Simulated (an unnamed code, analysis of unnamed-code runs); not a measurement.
## K2S(111): segregation of Ag_K

How does the energy of Ag_K change with depth under the (111) face of K2S? Model: a cell of 36 host atoms with 1 K taken out and 1 Ag put in, a symmetric slab with vacuum.

Program: the unnamed code. Level of theory: plane-wave PAW DFT, PBEsol; a slab with vacuum, neutral defects. Results are calculated unless marked as measured.

Most raw output is cut from this account.

## (1) Set-up

The cell holds 36 atoms: 23 K, 1 Ag and 12 S. Cell: a = 10.485 Å, b = 10.485 Å, c = 24.000 Å, α = 90.0°, β = 90.0°, γ = 60.0°. It derives from K2S (space group Fm-3m), repeated 2×2×1. Vacuum lies along c. Nearest the centre at fractional (0.333, 0.334, 0.717): Ag3 at 0.00 Å, S25 at 3.18 Å, S16 at 3.19 Å, S34 at 3.19 Å, K23 at 3.66 Å, K5 at 3.66 Å, K14 at 3.66 Å, K20 at 5.15 Å.

Coordinates:

```xyz
36
Lattice="10.4848 0.0000 0.0000 5.2424 9.0801 0.0000 0.0000 0.0000 24.0000" Properties=species:S:1:pos:R:3
K     2.6121    1.5192    8.8479
K    -0.0074    0.0042   13.0430
Ag    5.2361    3.0308   17.2119
K     5.2355    3.0316   10.9617
K     2.6128    1.5196   15.1550
K    -0.0126    0.0046    6.7922
S    -0.0047    0.0055   16.2166
S     5.2322    3.0329    7.7897
S     2.6141    1.5174   12.0019
K     5.2308    6.0580    8.8508
K     2.6144    4.5441   13.0416
K     7.8598    7.5726   17.2160
K     7.8553    7.5713   10.9618
K     5.2365    6.0587   15.1554
K     2.6086    4.5481    6.7904
S     2.6153    4.5459   16.2145
S     7.8539    7.5720    7.7907
S     5.2350    6.0585   12.0028
K     7.8528    1.5205    8.8487
K     5.2352    0.0070   13.0439
K    10.4777    3.0348   17.2153
K    10.4765    3.0320   10.9614
K     7.8585    1.5204   15.1567
K     5.2304    0.0048    6.7911
S     5.2377    0.0063   16.2145
S    10.4753    3.0326    7.7898
S     7.8581    1.5194   12.0039
K    10.4747    6.0591    8.8520
K     7.8570    4.5465   13.0447
K    13.1033    7.5715   17.2151
K    13.0956    7.5739   10.9640
K    10.4804    6.0621   15.1548
K     7.8543    4.5462    6.7896
S     7.8595    4.5470   16.2166
S    13.0945    7.5725    7.7912
S    10.4784    6.0588   12.0027
```

The cell's shortest repeat is 10.5 Å.

## (2) The clean slab

The slab is cut stoichiometric, symmetric and without a dipole, at the in-plane lattice of the database's bulk structure, and all its atoms relax. Miller indices refer to pymatgen's conventional standard cell, whose axes can be ordered otherwise than in the space-group symbol.

The input, slab/input.yaml:

```yaml
crystal:
  lattice:
    - [5.242404, 0.0, 0.0]
    - [2.621202, 4.540055, 0.0]
    - [0.0, 0.0, 24.0]
  atoms:
    - { symbol: K, position: [0.3333333, 0.3333333, 0.3662373] }
    - { symbol: K, position: [0.0, 0.0, 0.5445876] }
    - { symbol: K, position: [0.6666667, 0.6666667, 0.7229378] }
    - { symbol: K, position: [0.6666667, 0.6666667, 0.4554124] }
    - { symbol: K, position: [0.3333333, 0.3333333, 0.6337627] }
    - { symbol: K, position: [0.0, 0.0, 0.2770622] }
    - { symbol: S, position: [0.0, 0.0, 0.6783502] }
    - { symbol: S, position: [0.6666667, 0.6666667, 0.3216498] }
    - { symbol: S, position: [0.3333333, 0.3333333, 0.5] }
basis:
  ecutwfc: 420
  xc_grid: 2
hamiltonian:
  xc: pbesol
kpoints:
  mp_grid: { grid: [2, 2, 1] }
scf:
  occupations: { method: fermi_dirac, width: 0.01 }
  max_iter: 100
relax:
  f_tol: 0.01
  max_steps: 100
  random_displacement: { amplitude: 0.03, seed: 353 }
output:
  forces: true
  eigenvalues: true
```

On the command line:

```sh
$ dft run input.yaml --threads 4 --pin off --max-ram 15073MiB --backend cpu --events-out ev --progress --plain --runs-dir out
```

Wall time 7.4 s (4 threads of Arm Neoverse V1, shared host); peak memory 0.82 GiB; 28 s of CPU time.

Relaxation path:

| step | energy less that of the first step (eV) | largest force component (eV/Å) |
| --- | --- | --- |
| 1 | 0.0000 | 0.1394 |
| 2 | -0.0204 | 0.0556 |
| 3 | -0.0258 | 0.0231 |
| 4 | -0.0261 | 0.0069 |

The atoms that moved most (Å, from the sites as typed, ahead of the random displacement, the mean shift of all atoms taken out):

| atom | dx | dy | dz | length |
| --- | --- | --- | --- | --- |
| K3 | 0.000 | 0.000 | -0.166 | 0.166 |
| K6 | 0.000 | 0.000 | 0.166 | 0.166 |
| S7 | -0.001 | 0.000 | -0.083 | 0.083 |
| S8 | 0.000 | 0.000 | 0.082 | 0.082 |
| K5 | 0.000 | 0.000 | -0.068 | 0.068 |
| K1 | 0.000 | 0.000 | 0.068 | 0.068 |
| K4 | 0.000 | 0.000 | 0.039 | 0.039 |
| K2 | 0.000 | 0.000 | -0.039 | 0.039 |

With the common shift taken out, atoms move by up to 0.17 Å from the bulk-cut sites, and by up to 0.17 Å along the normal.

On a dense mesh the slab's energy differs by 15 meV an atom, so the supercells take one more k-point along each vector.

## (3) Does the supercell reconstruct?

The clean supercell is relaxed from displaced atoms, since a reconstruction that only the larger cell allows would otherwise be counted to the defect.

The input, pristine.relax/input.yaml:

```yaml
crystal:
  lattice:
    - [10.484808, 0.0, 0.0]
    - [5.242404, 9.08011, 0.0]
    - [0.0, 0.0, 24.0]
  atoms:
    - { symbol: K, position: [0.16560317, 0.16730873, 0.36918802] }
    - { symbol: K, position: [-0.00107146, 0.00062036, 0.54308458] }
    - { symbol: K, position: [0.33233326, 0.3339248, 0.71611603] }
    - { symbol: K, position: [0.33224789, 0.33401198, 0.45714955] }
[... 26 atom lines left out ...]
    - { symbol: K, position: [0.83224789, 0.83401198, 0.45714955] }
    - { symbol: K, position: [0.6656254, 0.66730732, 0.63104186] }
    - { symbol: K, position: [0.49897433, 0.50065035, 0.28411409] }
    - { symbol: S, position: [0.49886257, 0.50063689, 0.67501204] }
    - { symbol: S, position: [0.83221986, 0.83399297, 0.32519973] }
    - { symbol: S, position: [0.66563447, 0.667293, 0.50013465] }
basis:
  ecutwfc: 420
  xc_grid: 2
hamiltonian:
  xc: pbesol
kpoints:
  mp_grid: { grid: [2, 2, 1] }
scf:
  occupations: { method: fermi_dirac, width: 0.01 }
  max_iter: 80
output:
  forces: true
relax:
  f_tol: 0.015
  max_steps: 80
  random_displacement: { amplitude: 0.05, seed: 362 }
```

Run time: 73 s. Hardware: 4 threads; peak memory 6.8 GiB; 4.6 min of CPU time.

Atoms end at most 0.03 Å from the small cell's positions, so the small cell's structure is at least a local minimum.

## (4) The defect, layer by layer

Each layer's defect is relaxed from random displacements. Layer 1 is shown in full.

The input, layer1_M0.relax/input.yaml:

```yaml
crystal:
  lattice:
    - [10.484808, 0.0, 0.0]
    - [5.242404, 9.08011, 0.0]
    - [0.0, 0.0, 24.0]
  atoms:
    - { symbol: K, position: [0.16547162, 0.16731357, 0.36866368] }
    - { symbol: K, position: [-0.00093911, 0.00046609, 0.54345733] }
    - { symbol: Ag, position: [0.33250682, 0.33377972, 0.71716292] }
    - { symbol: K, position: [0.33240674, 0.33387402, 0.45673653] }
    - { symbol: K, position: [0.16552777, 0.16735067, 0.6314582] }
    - { symbol: K, position: [-0.00145495, 0.00050661, 0.28300884] }
    - { symbol: S, position: [-0.00075328, 0.00060667, 0.67569197] }
    - { symbol: S, position: [0.33201594, 0.33401416, 0.32457291] }
[... 24 atom lines left out ...]
    - { symbol: K, position: [0.49877302, 0.50067707, 0.28289875] }
    - { symbol: S, position: [0.49923146, 0.50076118, 0.67569203] }
    - { symbol: S, position: [0.83191518, 0.83396839, 0.32463438] }
    - { symbol: S, position: [0.66575669, 0.66726335, 0.50011152] }
basis:
  ecutwfc: 420
  xc_grid: 2
hamiltonian:
  xc: pbesol
kpoints:
  mp_grid: { grid: [2, 2, 1] }
scf:
  occupations: { method: fermi_dirac, width: 0.01 }
  max_iter: 80
output:
  forces: true
relax:
  f_tol: 0.03
  max_steps: 90
  random_displacement: { amplitude: 0.05, seed: 354 }
```

The job ended after 5.3 min (4 threads; peak memory 7.1 GiB).

Step by step:

| step | energy less that of the first step (eV) | largest force component (eV/Å) |
| --- | --- | --- |
| 1 | 0.0000 | 0.9772 |
| 2 | -0.3074 | 0.7723 |
| 3 | -0.5650 | 0.5262 |
| 4 | -0.7105 | 0.2249 |
| 5 | -0.7696 | 0.1914 |
| 6 | -0.8429 | 0.2096 |
| 7 | -0.9503 | 0.2020 |
| 8 | -1.0691 | 0.2245 |
| 9 | -1.1642 | 0.1273 |
| 10 | -1.1937 | 0.1135 |
| 11 | -1.1150 | 0.8994 |
| 12 | -1.2100 | 0.0352 |
| 13 | -1.2120 | 0.0142 |

Relaxation step 11 was tried and not accepted.

The atoms that moved most (Å, from the sites as typed, ahead of the random displacement, the mean shift of all atoms taken out):

```
atom      dx      dy      dz  length
 Ag3   0.940  -0.542  -0.656   1.268
 K23   0.403  -0.238  -0.274   0.542
 S16  -0.454   0.260  -0.049   0.525
 K14  -0.220  -0.254   0.221   0.402
  K5   0.112   0.314   0.224   0.401
 S34  -0.198  -0.204   0.068   0.292
 S25   0.076   0.269   0.069   0.288
 K32  -0.239   0.134  -0.035   0.276
```

The relaxed structure:

```xyz
36
Lattice="10.4848 0.0000 0.0000 5.2424 9.0801 0.0000 0.0000 0.0000 24.0000" Properties=species:S:1:pos:R:3
K     2.5899    1.5326    8.8724
K     0.2084   -0.1297   13.1021
Ag    6.1674    2.4831   16.5642
K     5.2006    3.0415   10.9531
K     2.7162    1.8278   15.3870
K    -0.0237    0.0052    6.7924
S     0.1082   -0.0727   16.2813
S     5.2078    3.0380    7.7902
S     2.6146    1.5567   12.0555
K     5.2025    6.0577    8.8724
K     2.4796    4.6117   13.0618
K     7.7767    7.6038   17.3461
K     7.8333    7.5749   10.9508
K     5.0080    5.7985   15.3845
K     2.5914    4.5487    6.7760
S     2.1531    4.8000   16.1740
S     7.8273    7.5789    7.8027
S     5.1932    6.0232   12.0556
K     7.8422    1.5169    8.8141
K     5.2189    0.1259   13.0622
K    10.3598    3.0108   17.3390
K    10.4561    3.0317   10.9779
K     8.2530    1.2762   14.8911
K     5.2053    0.0057    6.7954
S     5.3056    0.2692   16.2921
S    10.4642    3.0414    7.7966
S     7.8844    1.4920   11.9245
K    10.4534    6.0631    8.8634
K     7.7351    4.4834   13.0627
K    13.0494    7.6672   17.3398
K    13.0796    7.5752   10.9778
K    10.2334    6.1898   15.1279
K     7.8329    4.5562    6.7956
S     7.6529    4.3373   16.2928
S    13.0756    7.5645    7.7963
S    10.3686    6.1117   12.0282
```

Neighbours of Ag3 at the end:

```
atom  distance (Å)
 S25         2.391
 S34         2.391
 K23         2.934
  K5         3.705
 K14         3.705
 K21         4.296
 K30         4.298
 K29         4.327
 K20         4.327
```

All relaxations:

| layer | depth (Å) | moment (μB) | outcome | structures computed | largest displacement from the input (Å) | time |
| --- | --- | --- | --- | --- | --- | --- |
| 1 | 0.00 | 0 | converged | 13 | 1.27 | 5.3 min |
| 2 | 2.06 | 0 | converged | 8 | 0.86 | 3.3 min |
| 3 | 4.17 | 0 | converged | 9 | 0.86 | 3.4 min |

The relaxation ends 34 meV an atom lower than the displaced start, with a largest force component of 0.014 eV/Å.

## (5) Energies and states

Single points on the relaxed structures give the energies, all at one sampling, and show where the defect's states lie.

The input, layer1_M0.point.pbesol/input.yaml:

```yaml
crystal:
  lattice:
    - [10.484808, 0.0, 0.0]
    - [5.242404, 9.08011, 0.0]
    - [0.0, 0.0, 24.0]
  atoms:
    - { symbol: K, position: [0.16262248, 0.16878339, 0.36968308] }
    - { symbol: K, position: [0.02702224, -0.01428819, 0.54591921] }
    - { symbol: Ag, position: [0.45148616, 0.27346759, 0.69017298] }
[... 1 atom line left out ...]
    - { symbol: K, position: [0.15841072, 0.20129571, 0.64112409] }
[... 8 atom lines left out ...]
    - { symbol: K, position: [0.1583484, 0.63859518, 0.64102068] }
[... 1 atom line left out ...]
    - { symbol: S, position: [-0.0589574, 0.52862393, 0.67391628] }
[... 8 atom lines left out ...]
    - { symbol: S, position: [0.49120293, 0.02964853, 0.67883676] }
[... 8 atom lines left out ...]
    - { symbol: S, position: [0.49106867, 0.47766884, 0.67886745] }
[... 1 atom line left out ...]
    - { symbol: S, position: [0.65237392, 0.67308146, 0.50117319] }
basis:
  ecutwfc: 420
  xc_grid: 2
hamiltonian:
  xc: pbesol
kpoints:
  mp_grid: { grid: [2, 2, 1] }
scf:
  occupations: { method: fermi_dirac, width: 0.01 }
  max_iter: 80
output:
  forces: true
  eigenvalues: true
  eigenstates: { localisation: true }
  populations: true
checkpoint:
  write: "../layer1_M0.point.pbesol.run"
  compress: false
  write_wavefunctions: false
  write_every: 100000
```

It took 67 s on 4 threads; peak memory 7.3 GiB; 4.1 min of CPU time.

From eigenstates.tsv, first k-point; energies on the run's zero. The participation number counts the atoms that a state is spread over, of 36; bands count from 0.

| spin | band | energy (eV) | occupation | participation | largest share on | share |
| --- | --- | --- | --- | --- | --- | --- |
| both | 143 | -0.248 | 2.00 | 5.3 | S8 | 0.26 |
| both | 144 | -0.233 | 2.00 | 3.8 | S8 | 0.47 |
| both | 145 | -0.220 | 2.00 | 6.1 | S35 | 0.27 |
| both | 146 | -0.126 | 2.00 | 2.6 | S16 | 0.60 |
| both | 147 | -0.104 | 2.00 | 2.1 | S16 | 0.68 |
| both | 148 | 0.011 | 2.00 | 1.6 | S16 | 0.78 |
| both | 149 | 1.926 | 0.00 | 26.0 | K12 | 0.09 |
| both | 150 | 2.245 | 0.00 | 15.4 | K24 | 0.11 |
| both | 151 | 2.844 | 0.00 | 16.7 | K12 | 0.12 |
| both | 152 | 3.103 | 0.00 | 18.6 | Ag3 | 0.14 |
| both | 153 | 3.187 | 0.00 | 27.7 | K32 | 0.06 |

Under PBEsol, periodic cell with vacuum at the first k-point of a 2×2×1 Γ-centred mesh, the highest filled state is spread over 2 of 36 atoms, and the lowest empty one, 1.91 eV above it, is spread over 26 of 36 atoms.

Valence electrons by atom (Löwdin), nearest atoms first, with the excess over far atoms of the same element, which can also hold differences between inequivalent host sites (the log counts sites from 0):

```csv
atom,distance from the centre (Å),electrons,excess
Ag3,1.26,18.640,-
S34,2.90,7.091,-0.158
S25,2.91,7.091,-0.158
K14,3.32,8.309,0.018
K5,3.34,8.309,0.017
S16,3.70,7.256,0.007
K23,4.19,8.301,0.010
K29,5.06,8.312,0.020
```

Against the clean slab and K (bcc) and Ag (fcc):

```csv
layer,depth (Å),total moment (μB),formation energy (eV),against the deepest layer (eV)
1,0.00,0,1.84,-0.07
2,2.06,0,1.85,-0.07
3,4.17,0,1.92,0.00
```

## (6) Results

* highest less deepest of the layers obtained (PBEsol): -0.07 eV
* layer of the lowest energy (PBEsol): 1

In words: Under PBEsol Ag_K is 0.07 eV lower in layer 1 than in layer 3, 4.2 Å down, and the next layer ties with it within 0.03 eV, so it prefers the region near the surface. The two deepest layers differ by 0.07 eV, a small step, but no smaller than those above it. The clean slab's gap at this sampling is 2.16 eV. Limits: neutral states alone; one site a layer, which need not be the same crystallographic site in every layer, at most four layers; one defect on one side of the slab, 10.5 Å from its images and with no dipole correction; the deepest layer of so thin a slab is not yet bulk, and the thickness was not varied; the in-plane lattice is the database's, not relaxed here; no adsorbates, no temperature.

[Logs are printed without paths, hosts, clocks, repeated set-up lines and the standing remarks that a program may print on its own settings, such as how far it seeks lower states.]

[Hosts, paths, dates, database ids (printed as entryN), source tags and the programs' standing remarks are cut or masked in the printed files.]

[Maps of the electrostatic potential energy from the unnamed code leave out the sawtooth potential of an applied field or a dipole correction, so their vacuum need not be flat.]
